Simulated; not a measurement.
# Carriers in TiO2

Wanted: the gap, valleys, effective masses and constant-relaxation-time transport of TiO2.

Method: DFT PBEsol, scalar-relativistic, plane waves, PAW; PAW set soft_1.

**1. The structure**

The structure is orthorhombic, space group Cmm2 (No. 35). Conventional cell: a = 6.272 Å, b = 11.540 Å, c = 10.464 Å, α = 90.00°, β = 90.00°, γ = 90.00°. Ti has 5 O at 1.63 to 2.10 Å nearest. Ti has 4 O at 1.81 to 1.86 Å nearest. O has 3 Ti at 1.86 to 2.10 Å nearest. Nearest to O lie 2 Ti at 1.81 Å. Nearest to O lie 1 Ti at 1.63 Å. Nearest to O lie 2 Ti at 1.81 Å. Farther neighbours and most contacts between anions are not listed.

**2. A first look on a coarse mesh**

A coarse mesh with broad smearing shows cheaply whether there is a gap and how far the cell is from rest. The later settings follow from it.

Contents of input.yaml:

```yaml
crystal:
  lattice:
    - [3.135762, -5.769836, 0.0]
    - [3.135762, 5.769836, 0.0]
    - [0.0, 0.0, 10.463535]
  atoms:
    - { symbol: Ti, position: [0.754203, 0.245797, 0.999542] }
    - { symbol: Ti, position: [0.253717, 0.253717, 0.942676] }
    - { symbol: Ti, position: [0.245797, 0.754203, 0.999542] }
    - { symbol: Ti, position: [0.746283, 0.746283, 0.942676] }
    - { symbol: O, position: [0.609494, 0.881086, 0.038237] }
    - { symbol: O, position: [0.0, 0.0, 0.860544] }
    - { symbol: O, position: [0.756308, 0.243692, 0.843963] }
    - { symbol: O, position: [0.390506, 0.118914, 0.038237] }
    - { symbol: O, position: [0.243692, 0.756308, 0.843963] }
    - { symbol: O, position: [0.881086, 0.609494, 0.038237] }
    - { symbol: O, position: [0.118914, 0.390506, 0.038237] }
    - { symbol: O, position: [0.5, 0.5, 0.852648] }
kpoints:
  mp_grid: { grid: [4, 4, 2] }
hamiltonian:
  xc: pbesol
  pseudopotentials: { kind: paw, paw: { folder: soft_1 }, xc_functional: pbe }
scf:
  occupations: { method: gaussian, width: 0.1 }
output:
  forces: true
  stress: true
  eigenvalues: true
basis:
  ecutwfc: 600.0
```

On the command line:

```sh
$ dft run input.yaml --threads 4 --pin off --max-ram 16384MiB --backend cpu --events-out ev --progress --plain --runs-dir out
```

Numbers of over 12 decimals in the logs are rounded to 6 here.

What it wrote:

```text
Engine: dft, aarch64-unknown-linux-gnu
Pseudopotentials: kind: paw
Pseudopotential: Ti, paw, valence charge 12, recommended cutoff 420 eV (normal), soft_1/Ti.paw
Pseudopotential: O, paw, valence charge 6, recommended cutoff 420 eV (normal), soft_1/O.paw
Functional definition: PBEsol
  exchange = pbesol_x
  correlation = pbesol_c
Crystal: 12 atoms, lattice volume = 378.630 Å³
Basis set: ecut = 600 eV, 12623 PW (Γ), exchange–correlation on 108×108×180 points (8 copies of the dense FFT grid, shifted against one another)
Bands: 60, of which v1, the nominal top of the filled ones, is band 48 counted from 1 (47 counted from 0)
Symmetry: 4 space group operations
Space group: Cmm2 (ITA 35), of the structure as read, at distance tolerance 7.2e-5 Å
k-points: 14 of 32
Non-local potential: Ti, projectors of the file, l = 0: 3, l = 1: 2, l = 2: 3, l = 3: 1
Non-local potential: O, projectors of the file, l = 0: 2, l = 1: 2, l = 2: 1
PAW form: soft (Blöchl's): semilocal exchange-correlation on the pseudo side does not see the compensation charge
PAW frozen core: Ti, regenerated for the run's functional, and the local potential with it (the file was generated under x = pbe(κ = 0.804, μ = 0.219515), c = pbe(β = 0.066725))
PAW frozen core: O, regenerated for the run's functional, and the local potential with it (the file was generated under x = pbe(κ = 0.804, μ = 0.219515), c = pbe(β = 0.066725))
PAW one-centre angular grid: Ti, 590 points (default); XC on 64 Gauss nodes
PAW one-centre angular grid: O, 110 points (default); XC on 64 Gauss nodes
Initial density: superposition of atomic densities (neutral atoms: chi_scale 0, normalization atom)
Initial wavefunctions: pseudopotential atomic-orbital guess
Functional: x = pbesol(κ = 0.804, μ = 0.123457), c = pbesol(β = 0.046)
SCF iter   1: F=—  HF=-14411.634643 eV  |F-HF|=—  |Δ(HF+E_count)|=         —  Δρ=1.32e-1  dr2=7.39e1  ethr=3.10e-3  ⟨swp⟩=6.7  Hψ=3374  notcnv=0
preconditioner: auto → Resta (q_TF=auto, 2.171 Å⁻¹)  ε∞=2.5  [insulator: Δε(μ)=6.035 eV  Ē_g=12.549 eV  σ=0.100 eV  W_gap=1.00  n_scr=66 (ndim 8)  ℏωp=15.3 eV  f_vac=0.527  D(μ)=0.00/eV (n_scr^D=0)  ε∞_Penn≈2.5  vacuum switching on, ρ_ref=1.1e-2 e/Å³]
SCF iter   2: F=—  HF=-14407.721074 eV  |F-HF|=—  |Δ(HF+E_count)|=    3.91e0  Δρ=1.71e-1  dr2=1.35e2  ethr=3.10e-3  ⟨swp⟩=5.1  Hψ=2412  notcnv=0  defer=72
SCF iter   3: F=—  HF=-14396.203535 eV  |F-HF|=—  |Δ(HF+E_count)|=    1.15e1  Δρ=3.42e-2  dr2=5.77e0  ethr=3.10e-3  ⟨swp⟩=3.4  Hψ=1958  notcnv=0  defer=64
SCF iter   4: F=—  HF=-14395.455473 eV  |F-HF|=—  |Δ(HF+E_count)|=   7.48e-1  Δρ=1.86e-2  dr2=1.24e0  ethr=3.10e-3  ⟨swp⟩=2.3  Hψ=1130  notcnv=0  defer=44
automatic band count: iteration 4 solves 58 bands in place of 60: the levels show a gap, and the empty bands left out lie too high to hold charge; the band table lists the bands solved (type scf.n_extra_bands for more)
SCF iter   5: F=—  HF=-14395.381044 eV  |F-HF|=—  |Δ(HF+E_count)|=   7.44e-2  Δρ=1.66e-2  dr2=1.20e0  ethr=1.29e-3  ⟨swp⟩=3.0  Hψ=1372  notcnv=0  defer=30
automatic band count: iteration 5 solves 57 bands in place of 58: the levels show a gap, and the empty bands left out lie too high to hold charge; the band table lists the bands solved (type scf.n_extra_bands for more)
SCF iter   6: F=—  HF=-14395.274361 eV  |F-HF|=—  |Δ(HF+E_count)|=   1.07e-1  Δρ=7.73e-3  dr2=3.17e-1  ethr=1.25e-3  ⟨swp⟩=2.0  Hψ=1178  notcnv=0  defer=40
SCF iter   7: F=—  HF=-14395.246604 eV  |F-HF|=—  |Δ(HF+E_count)|=   2.78e-2  Δρ=3.51e-3  dr2=7.50e-2  ethr=3.31e-4  ⟨swp⟩=2.0  Hψ=932  notcnv=0  defer=40
SCF iter   8: F=—  HF=-14395.240699 eV  |F-HF|=—  |Δ(HF+E_count)|=   5.90e-3  Δρ=7.68e-4  dr2=3.56e-3  ethr=7.81e-5  ⟨swp⟩=2.0  Hψ=1158  notcnv=0  defer=40
SCF iter   9: F=—  HF=-14395.240892 eV  |F-HF|=—  |Δ(HF+E_count)|=   1.93e-4  Δρ=6.78e-4  dr2=2.54e-3  ethr=3.71e-6  ⟨swp⟩=2.0  Hψ=1134  notcnv=0  defer=40
SCF iter  10: F=—  HF=-14395.240609 eV  |F-HF|=—  |Δ(HF+E_count)|=   2.82e-4  Δρ=1.24e-4  dr2=4.47e-5  ethr=2.65e-6  ⟨swp⟩=2.0  Hψ=1048  notcnv=0  defer=40
SCF iter  11: F=—  HF=-14395.240661 eV  |F-HF|=—  |Δ(HF+E_count)|=   5.14e-5  Δρ=4.74e-5  dr2=8.44e-6  ethr=4.66e-8  ⟨swp⟩=2.0  Hψ=1244  notcnv=0  defer=40
SCF iter  12: F=—  HF=-14395.240661 eV  |F-HF|=—  |Δ(HF+E_count)|=   3.71e-7  Δρ=3.17e-5  dr2=3.81e-6  ethr=8.79e-9  ⟨swp⟩=2.0  Hψ=1188  notcnv=0  defer=40
SCF iter  13: F=—  HF=-14395.240661 eV  |F-HF|=—  |Δ(HF+E_count)|=   3.85e-7  Δρ=1.08e-5  dr2=4.09e-7  ethr=3.97e-9  ⟨swp⟩=2.0  Hψ=1134  notcnv=0  defer=40
SCF iter  14: F=-14395.240661 eV  HF=-14395.240661 eV  |F-HF|=9.04e-10  |Δ(HF+E_count)|=   7.65e-8  Δρ=3.41e-6  dr2=4.16e-8  ethr=1.04e-10  ⟨swp⟩=15.6  Hψ=3804  notcnv=0
SCF 1 converged in 14 iterations: F = -14395.240661 eV  dr2 = 4.16e-8
  greatest PAW one-centre occupation: 0.999 electrons in one spin orbital (limit 2), on the Ti atom at site 3 (counted from 0), in its partial waves of l = 0
SCF converged after 14 iterations
Free energy (F): -14395.240661 eV
Harris-Foulkes:  -14395.240661 eV  (|F-HF|=9.04e-10)
Internal energy: -14395.240661 eV  (E = F + TS)
E sigma→0 (E₀):  -14395.240661 eV
Fermi energy:    -0.758884 eV
--- Per-component energies (eV) ---
  E_band       = -1784.367144
  E_kinetic    = 2452.959794
  E_local      = -27460.098454  (includes V_loc(G=0)·N_el)
  E_nonlocal   = 663.034057
  E_hartree    = 12445.310611
  E_xc         = -1022.207128
  E_vxc        = -1299.313026  (∫ρ·V_xc dr)
  E_paw        = -5318.304582  (= ΣΔE_a)
  E_vpaw       = -1031.578830  (= ΣTr[D̂ρ^β])
  E_aug_tail   = 0.001431  (compensation charges beyond the density's cutoff)
  E_ewald      = 3843.223768
  E_core_change = 0.839841  (= ΣΔE_core)
  E_smearing   = -0.000000  (= −TS)
  E_closure    = -0.000000  (closes the sum)
  Σ components = -14395.240661   (vs F -14395.240661, Δ=0.00e0)
--- Forces (eV/Å), atoms counted from 1 ---
  atom   1  Ti     0.00000000     0.07663870    -0.84305617
  atom   2  Ti    -0.17893557    -0.00000000    -0.06621550
  atom   3  Ti     0.00000000    -0.07663870    -0.84305617
  atom   4  Ti     0.17893557    -0.00000000    -0.06621550
  atom   5  O      0.03439582    -0.04807861    -0.24272199
  atom   6  O      0.00000000     0.00000000     0.24282399
  atom   7  O      0.00000000     0.13989252     1.10707818
  atom   8  O     -0.03439582     0.04807861    -0.24272199
  atom   9  O      0.00000000    -0.13989252     1.10707818
  atom  10  O      0.03439582     0.04807861    -0.24272199
  atom  11  O     -0.03439582    -0.04807861    -0.24272199
  atom  12  O      0.00000000     0.00000000     0.33229490
  max |Σ_I F_I| component: 1.56e-4 eV/Å
--- Stress (GPa, compression-positive) ---
       -2.261789      -0.000000       0.000000
       -0.000000      -2.147398      -0.000000
        0.000000      -0.000000      -2.064690
  P = ⅓ Tr σ = -2.1580 GPa (-21.580 kbar)
--- Band table (eV; the first three rows and the last of 14) ---
  k-point 0: bands = [... 44 lower, -3.1434, -2.6535, -2.5271, -2.1830, 0.6651, 0.9423, 0.9594, 0.9648, ... 5 higher]
  k-point 1: bands = [... 44 lower, -3.1434, -2.6535, -2.5271, -2.1830, 0.6653, 0.9423, 0.9594, 0.9648, ... 5 higher]
  k-point 2: bands = [... 44 lower, -2.9635, -2.6916, -2.6506, -2.2983, 0.7818, 1.0554, 1.0700, 1.4362, ... 5 higher]
  k-point 13: bands = [... 44 lower, -3.0097, -2.8083, -2.5706, -2.4141, 0.7443, 0.8892, 1.0296, 1.2080, ... 5 higher]
```

The job ended after 16 s (4 threads of Arm Neoverse V1, shared host; peak memory 1.2 GiB).

In the SCF lines HF is the Harris–Foulkes energy and dr2 the Hartree energy of the density residual, in eV; the loop may stop once dr2 is under the threshold and the program's other checks hold. Hψ counts applications of the Hamiltonian.

Numbers from this step:

| Property | Result |
| --- | --- |
| free energy | -14395.2407 eV |
| pressure | -2.158 GPa |
| energy per atom | -1199.6034 eV |
| volume per atom | 31.55 Å³/atom |
| VBM k | 0, 0, -0.5 |
| CBM k | 0, 0, 0 |
| gap on the ground-state mesh | 2.848 eV |
| direct gap on the ground-state mesh | 2.848 eV |

Force by atom:

```csv
atom,x (eV/Å),y (eV/Å),z (eV/Å),size
Ti1,0.00,0.08,-0.84,0.85
Ti2,-0.18,0.00,-0.07,0.19
Ti3,0.00,-0.08,-0.84,0.85
Ti4,0.18,0.00,-0.07,0.19
O5,0.03,-0.05,-0.24,0.25
O6,0.00,0.00,0.24,0.24
O7,0.00,0.14,1.11,1.12
O8,-0.03,0.05,-0.24,0.25
O9,0.00,-0.14,1.11,1.12
O10,0.03,0.05,-0.24,0.25
O11,-0.03,-0.05,-0.24,0.25
O12,0.00,0.00,0.33,0.33
```

The cell starts stretched (-2.2 GPa), and the mesh shows a gap of 2.85 eV.

[end of part 1 of 4]

[Launcher and loader lines and one remark on files are left out of these logs.]

[Logs are printed without paths, hosts, clocks, repeated set-up lines and the standing remarks that a program may print on its own settings, such as how far it seeks lower states.]

[Hosts, paths, dates, database ids (printed as entryN), source tags and the programs' standing remarks are cut or masked in the printed files.]
